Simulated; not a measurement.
# Preparing LaNbO4 (I4_1/a) as a host crystal, part 2 of 3

Aim: the runs on the perfect crystal LaNbO4 (I4_1/a) that a defect calculation needs first.

Plane-wave PAW DFT, LDA; single point of the host's primitive cell on a dense mesh (the session's first sound run).

So far: Starting point; Primitive cell on a dense mesh; Self-consistent run.

### 4. Defect free supercell relaxed from its symmetric sites

This cell, the one that will hold the defects, is built from the relaxed host. Its coarser k-points can move the atoms a little, so it is relaxed from the symmetric sites, as the reference for the test of stability.

This step: plane-wave PAW DFT, LDA; relaxation of the defect-free supercell from its symmetric sites.

The input, pristine.symmetric/input.yaml:

```yaml
crystal:
  lattice:
    - [5.3268257964, 5.3268257964, 0.0]
    - [-5.3268257964, 5.3268257964, 0.0]
    - [0.0, 0.0, 11.3148860869]
  atoms:
    - { symbol: La, position: [0.0, 0.0, 0.0] }
    - { symbol: La, position: [0.0, 0.5, 0.5] }
    - { symbol: La, position: [0.5, 0.0, 0.5] }
    - { symbol: La, position: [0.5, 0.5, 0.0] }
    - { symbol: La, position: [0.25, 0.25, 0.25] }
    - { symbol: La, position: [0.25, 0.75, 0.75] }
    - { symbol: La, position: [0.75, 0.25, 0.75] }
    - { symbol: La, position: [0.75, 0.75, 0.25] }
    - { symbol: Nb, position: [0.0, 0.0, 0.5] }
    - { symbol: Nb, position: [0.0, 0.5, 0.0] }
    - { symbol: Nb, position: [0.5, 0.0, 0.0] }
    - { symbol: Nb, position: [0.5, 0.5, 0.5] }
    - { symbol: Nb, position: [0.25, 0.25, 0.75] }
    - { symbol: Nb, position: [0.25, 0.75, 0.25] }
    - { symbol: Nb, position: [0.75, 0.25, 0.25] }
    - { symbol: Nb, position: [0.75, 0.75, 0.75] }
    - { symbol: O, position: [0.2047196796, 0.0356139733, 0.4112414399] }
    - { symbol: O, position: [0.2047196796, 0.5356139733, 0.9112414399] }
    - { symbol: O, position: [0.7047196796, 0.0356139733, 0.9112414399] }
    - { symbol: O, position: [0.7047196796, 0.5356139733, 0.4112414399] }
    - { symbol: O, position: [0.2143860267, 0.4547196796, 0.6612414399] }
    - { symbol: O, position: [0.2143860267, 0.9547196796, 0.1612414399] }
    - { symbol: O, position: [0.7143860267, 0.4547196796, 0.1612414399] }
    - { symbol: O, position: [0.7143860267, 0.9547196796, 0.6612414399] }
    - { symbol: O, position: [0.2856139733, 0.0452803204, 0.6612414399] }
    - { symbol: O, position: [0.2856139733, 0.5452803204, 0.1612414399] }
    - { symbol: O, position: [0.7856139733, 0.0452803204, 0.1612414399] }
    - { symbol: O, position: [0.7856139733, 0.5452803204, 0.6612414399] }
    - { symbol: O, position: [0.2952803204, 0.4643860267, 0.4112414399] }
    - { symbol: O, position: [0.2952803204, 0.9643860267, 0.9112414399] }
    - { symbol: O, position: [0.7952803204, 0.4643860267, 0.9112414399] }
    - { symbol: O, position: [0.7952803204, 0.9643860267, 0.4112414399] }
    - { symbol: O, position: [0.4547196796, 0.2856139733, 0.8387585601] }
    - { symbol: O, position: [0.4547196796, 0.7856139733, 0.3387585601] }
    - { symbol: O, position: [0.9547196796, 0.2856139733, 0.3387585601] }
    - { symbol: O, position: [0.9547196796, 0.7856139733, 0.8387585601] }
    - { symbol: O, position: [0.4643860267, 0.2047196796, 0.0887585601] }
    - { symbol: O, position: [0.4643860267, 0.7047196796, 0.5887585601] }
    - { symbol: O, position: [0.9643860267, 0.2047196796, 0.5887585601] }
    - { symbol: O, position: [0.9643860267, 0.7047196796, 0.0887585601] }
    - { symbol: O, position: [0.0356139733, 0.2952803204, 0.0887585601] }
    - { symbol: O, position: [0.0356139733, 0.7952803204, 0.5887585601] }
    - { symbol: O, position: [0.5356139733, 0.2952803204, 0.5887585601] }
    - { symbol: O, position: [0.5356139733, 0.7952803204, 0.0887585601] }
    - { symbol: O, position: [0.0452803204, 0.2143860267, 0.8387585601] }
    - { symbol: O, position: [0.0452803204, 0.7143860267, 0.3387585601] }
    - { symbol: O, position: [0.5452803204, 0.2143860267, 0.3387585601] }
    - { symbol: O, position: [0.5452803204, 0.7143860267, 0.8387585601] }
basis:
  ecutwfc: 420
  xc_grid: 2
hamiltonian:
  xc: lda
kpoints:
  mp_grid: { grid: [1, 1, 1] }
scf:
  occupations: { method: fermi_dirac, width: 0.01 }
  max_iter: 80
output:
  forces: true
relax:
  f_tol: 0.01
  max_steps: 60
  escape_saddle: false
checkpoint:
  write: "../pristine.symmetric.run"
  compress: false
  write_wavefunctions: false
  write_every: 100000
```

Run with:

```
$ dft run input.yaml --threads 4 --pin off --max-ram 7536MiB --backend cpu --events-out ev --progress --plain --runs-dir out
```

Numbers of over 12 decimals in the logs are rounded to 6 here.

The program printed:

```text
[... repeated set-up lines and file paths are left out, and long positions are rounded to six places ...]
[...]
Crystal: 48 atoms, lattice volume = 642.121 Å³
Basis set: ecut = 420 eV, 12541 PW (Γ), exchange–correlation on 108×108×160 points (8 copies of the dense FFT grid, shifted against one another)
Bands: 240, of which v1, the nominal top of the filled ones, is band 192 counted from 1 (191 counted from 0)
Symmetry: 32 space group operations
[...]
k-points: 1
[...]
SCF iter   1: F=—  HF=-101990.288387 eV  |F-HF|=—  |Δ(HF+E_count)|=         —  Δρ=1.66e-2  dr2=1.59e0  ethr=1.77e-3  ⟨swp⟩=6.0  Hψ=1000  notcnv=0
[...]
SCF iter   7: F=-101989.918404 eV  HF=-101989.918404 eV  |F-HF|=3.27e-8  |Δ(HF+E_count)|=   6.44e-7  Δρ=3.93e-6  dr2=1.11e-7  ethr=6.51e-10  ⟨swp⟩=3.0  Hψ=628  notcnv=0
SCF 1 converged in 7 iterations: F = -101989.918404 eV  dr2 = 1.11e-7
[...]
relax step   1: F+E_penalty+E_count = -101989.91840357 eV  Δ(F+E_penalty+E_count) = +0.000e0 eV  max|allowed force component| = 9.781e-2 eV/Å  Δτ_max = 0.0000 Å  (7 SCF iters, dr2 threshold 2.50e-6 eV, accepted)
[... the SCF cycles and remarks between the steps are left out from here to the last step ...]
relax step   2: F+E_penalty+E_count = -101989.96388045 eV  Δ(F+E_penalty+E_count) = -4.548e-2 eV  max|allowed force component| = 1.045e-1 eV/Å  Δτ_max = 0.0339 Å  (6 SCF iters, dr2 threshold 5.98e-7 eV, accepted)
relax step   3: F+E_penalty+E_count = -101989.96836271 eV  Δ(F+E_penalty+E_count) = -4.482e-3 eV  max|allowed force component| = 6.783e-2 eV/Å  Δτ_max = 0.0061 Å  (5 SCF iters, dr2 threshold 6.82e-7 eV, accepted)
relax step   4: F+E_penalty+E_count = -101989.97212130 eV  Δ(F+E_penalty+E_count) = -3.759e-3 eV  max|allowed force component| = 5.918e-3 eV/Å  Δτ_max = 0.0031 Å  (5 SCF iters, dr2 threshold 1.94e-6 eV, accepted)
iter 1 solved again at ethr=8.84e-11 eV; its pass at ethr=3.10e-3 eV (dr2=3.39e-7 eV) is discarded
[...]
SCF iter   3: F=-101989.972121 eV  HF=-101989.972121 eV  |F-HF|=4.83e-8  |Δ(HF+E_count)|=   5.79e-9  Δρ=2.92e-6  dr2=5.56e-8  ethr=2.60e-11  ⟨swp⟩=4.0  Hψ=642  notcnv=0
SCF 5 converged in 3 iterations: F = -101989.972121 eV  dr2 = 5.56e-8
relax step   5: F+E_penalty+E_count = -101989.97212130 eV  Δ(F+E_penalty+E_count) = -5.821e-9 eV  max|allowed force component| = 5.873e-3 eV/Å  Δτ_max = 0.0000 Å  (3 SCF iters, accepted)
SCF converged after 3 iterations
Free energy (F): -101989.972121 eV
[...]
Internal energy: -101989.972121 eV  (E = F + TS)
E sigma→0 (E₀):  -101989.972121 eV
Fermi energy:    11.084066 eV
[...]
--- Forces (eV/Å), atoms counted from 1 ---
  atom   1  La     0.00000000    -0.00000000     0.00000000
  atom   2  La    -0.00000000    -0.00000000    -0.00000000
  atom   3  La     0.00000000     0.00000000     0.00000000
  atom   4  La    -0.00000000     0.00000000    -0.00000000
  atom   5  La    -0.00000000     0.00000000     0.00000000
  atom   6  La     0.00000000    -0.00000000     0.00000000
  atom   7  La     0.00000000     0.00000000     0.00000000
  atom   8  La     0.00000000     0.00000000     0.00000000
  atom   9  Nb     0.00000000    -0.00000000    -0.00000000
  atom  10  Nb     0.00000000    -0.00000000    -0.00000000
  atom  11  Nb     0.00000000     0.00000000    -0.00000000
  atom  12  Nb     0.00000000    -0.00000000     0.00000000
  atom  13  Nb     0.00000000    -0.00000000    -0.00000000
  atom  14  Nb     0.00000000    -0.00000000     0.00000000
  atom  15  Nb     0.00000000    -0.00000000     0.00000000
  atom  16  Nb     0.00000000    -0.00000000     0.00000000
  atom  17  O      0.00587287     0.00242157     0.00393684
  atom  18  O      0.00587287     0.00242157     0.00393684
  atom  19  O      0.00587287     0.00242157     0.00393684
  atom  20  O      0.00587287     0.00242157     0.00393684
  atom  21  O     -0.00242157     0.00587287     0.00393684
  atom  22  O     -0.00242157     0.00587287     0.00393684
  atom  23  O     -0.00242157     0.00587287     0.00393684
  atom  24  O     -0.00242157     0.00587287     0.00393684
  atom  25  O      0.00242157    -0.00587287     0.00393684
  atom  26  O      0.00242157    -0.00587287     0.00393684
  atom  27  O      0.00242157    -0.00587287     0.00393684
  atom  28  O      0.00242157    -0.00587287     0.00393684
  atom  29  O     -0.00587287    -0.00242157     0.00393684
  atom  30  O     -0.00587287    -0.00242157     0.00393684
  atom  31  O     -0.00587287    -0.00242157     0.00393684
  atom  32  O     -0.00587287    -0.00242157     0.00393684
  atom  33  O      0.00587287     0.00242157    -0.00393684
  atom  34  O      0.00587287     0.00242157    -0.00393684
  atom  35  O      0.00587287     0.00242157    -0.00393684
  atom  36  O      0.00587287     0.00242157    -0.00393684
  atom  37  O     -0.00242157     0.00587287    -0.00393684
  atom  38  O     -0.00242157     0.00587287    -0.00393684
  atom  39  O     -0.00242157     0.00587287    -0.00393684
  atom  40  O     -0.00242157     0.00587287    -0.00393684
  atom  41  O      0.00242157    -0.00587287    -0.00393684
  atom  42  O      0.00242157    -0.00587287    -0.00393684
  atom  43  O      0.00242157    -0.00587287    -0.00393684
  atom  44  O      0.00242157    -0.00587287    -0.00393684
  atom  45  O     -0.00587287    -0.00242157    -0.00393684
  atom  46  O     -0.00587287    -0.00242157    -0.00393684
  atom  47  O     -0.00587287    -0.00242157    -0.00393684
  atom  48  O     -0.00587287    -0.00242157    -0.00393684
  max |Σ_I F_I| component: 1.13e-17 eV/Å
--- Relaxed structure (5 steps of the walk, 5 accepted, 0 SCFs on fresh bases) ---
  F+E_penalty+E_count = -101989.97212130 eV   max|allowed force component| = 5.873e-3 eV/Å
  atoms:
    - { symbol: La, position: [-1.9908389921049925e-19, 0, 0] }
    - { symbol: La, position: [0.0, 0.5, 0.5] }
    - { symbol: La, position: [0.5, 0.0, 0.5] }
    - { symbol: La, position: [0.5, 0.5, 0] }
    - { symbol: La, position: [0.25, 0.25, 0.25] }
    - { symbol: La, position: [0.25, 0.75, 0.750000] }
    - { symbol: La, position: [0.75, 0.25, 0.750000] }
    - { symbol: La, position: [0.75, 0.75, 0.25] }
    - { symbol: Nb, position: [-1.9908389921049915e-19, 0, 0.5] }
    - { symbol: Nb, position: [0.0, 0.5, 0] }
    - { symbol: Nb, position: [0.5, 0.0, 0] }
    - { symbol: Nb, position: [0.5, 0.5, 0.5] }
    - { symbol: Nb, position: [0.25, 0.25, 0.750000] }
    - { symbol: Nb, position: [0.25, 0.75, 0.25] }
    - { symbol: Nb, position: [0.75, 0.25, 0.25] }
    - { symbol: Nb, position: [0.75, 0.75, 0.750000] }
    - { symbol: O, position: [0.204816, 0.039082, 0.412832] }
    - { symbol: O, position: [0.204816, 0.539082, 0.912832] }
    - { symbol: O, position: [0.704816, 0.039082, 0.912832] }
    - { symbol: O, position: [0.704816, 0.539082, 0.412832] }
    - { symbol: O, position: [0.210918, 0.454816, 0.662832] }
    - { symbol: O, position: [0.210918, 0.954816, 0.162832] }
    - { symbol: O, position: [0.710918, 0.454816, 0.162832] }
    - { symbol: O, position: [0.710918, 0.954816, 0.662832] }
    - { symbol: O, position: [0.289082, 0.045184, 0.662832] }
    - { symbol: O, position: [0.289082, 0.545184, 0.162832] }
    - { symbol: O, position: [0.789082, 0.045184, 0.162832] }
    - { symbol: O, position: [0.789082, 0.545184, 0.662832] }
    - { symbol: O, position: [0.295184, 0.460918, 0.412832] }
    - { symbol: O, position: [0.295184, 0.960918, 0.912832] }
    - { symbol: O, position: [0.795184, 0.460918, 0.912832] }
    - { symbol: O, position: [0.795184, 0.960918, 0.412832] }
    - { symbol: O, position: [0.454816, 0.289082, 0.837168] }
    - { symbol: O, position: [0.454816, 0.789082, 0.337168] }
    - { symbol: O, position: [0.954816, 0.289082, 0.337168] }
    - { symbol: O, position: [0.954816, 0.789082, 0.837168] }
    - { symbol: O, position: [0.460918, 0.204816, 0.087168] }
    - { symbol: O, position: [0.460918, 0.704816, 0.587168] }
    - { symbol: O, position: [0.960918, 0.204816, 0.587168] }
    - { symbol: O, position: [0.960918, 0.704816, 0.087168] }
    - { symbol: O, position: [0.039082, 0.295184, 0.087168] }
    - { symbol: O, position: [0.039082, 0.795184, 0.587168] }
    - { symbol: O, position: [0.539082, 0.295184, 0.587168] }
    - { symbol: O, position: [0.539082, 0.795184, 0.087168] }
    - { symbol: O, position: [0.045184, 0.210918, 0.837168] }
    - { symbol: O, position: [0.045184, 0.710918, 0.337168] }
    - { symbol: O, position: [0.545184, 0.210918, 0.337168] }
    - { symbol: O, position: [0.545184, 0.710918, 0.837168] }
```

It took 5.5 s on 4 threads of Intel Xeon 6975P-C (Granite Rapids), shared host; peak memory 0.97 GiB.

Step by step:

| step | energy less that of the first step (eV) | largest force component (eV/Å) |
| --- | --- | --- |
| 1 | 0.0000 | 0.0978 |
| 2 | -0.0455 | 0.1045 |
| 3 | -0.0500 | 0.0678 |
| 4 | -0.0537 | 0.0059 |
| 5 | -0.0537 | 0.0059 |

Forces are held to the 32 operations that the run works with; a distortion that breaks them can't arise in this run.

The atoms that moved most (Å):

| atom | dx | dy | dz | length |
| --- | --- | --- | --- | --- |
| O36 | -0.018 | 0.019 | -0.018 | 0.032 |
| O45 | 0.018 | -0.019 | -0.018 | 0.032 |
| O23 | -0.019 | -0.018 | 0.018 | 0.032 |
| O48 | 0.018 | -0.019 | -0.018 | 0.032 |
| O33 | -0.018 | 0.019 | -0.018 | 0.032 |
| O22 | -0.019 | -0.018 | 0.018 | 0.032 |
| O26 | 0.019 | 0.018 | 0.018 | 0.032 |
| O30 | 0.018 | -0.019 | 0.018 | 0.032 |

The relaxation ends 1.1 meV an atom lower, with a largest force component of 0.0059 eV/Å.

(Continued in part 3 of 3.)

[Logs are printed without paths, hosts, clocks, repeated set-up lines and the standing remarks that a program may print on its own settings, such as how far it seeks lower states.]

[Hosts, paths, dates, database ids (printed as entryN), source tags and the programs' standing remarks are cut or masked in the printed files.]

[Runs of the host that timed out are not shown.]

[For some hosts the program warned that the k-mesh of the response run may be too coarse for force constants and the static dielectric constant; such warnings are not always shown.]
